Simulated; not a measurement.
Computed results, one entry a study.

```json
{"subject": "Lu (hcp): relaxation for a chemical potential", "lattice_ang": [[3.5092, 0.0, -0.0], [-1.7546, 3.0391, 0.0], [-0.0, 0.0, 5.4594]], "atoms": [["Lu", 0.3333, 0.6667, 0.25], ["Lu", 0.6667, 0.3333, 0.75]], "method": "plane-wave PAW DFT, PBE; relaxation of a reference phase for chemical potentials; PAW set soft_1", "program": "unnamed code", "settings": "cutoff 420 eV, 13×13×7 k-mesh, smearing width 0.05 eV, PAW set soft 1", "cost": "1 run, 27 s in all on 2 threads of Arm Neoverse V2, shared host (the runs of this entry)", "results": {"volume_per_atom_start_and_end": "29.50 and 29.11 Å³", "cell_vectors_at_the_end_lengths": "3.509, 3.509, 5.459 Å"}}
```

[Logs are printed without paths, hosts, clocks, repeated set-up lines and the standing remarks that a program may print on its own settings, such as how far it seeks lower states.]

[Hosts, paths, dates, database ids (printed as entryN), source tags and the programs' standing remarks are cut or masked in the printed files.]
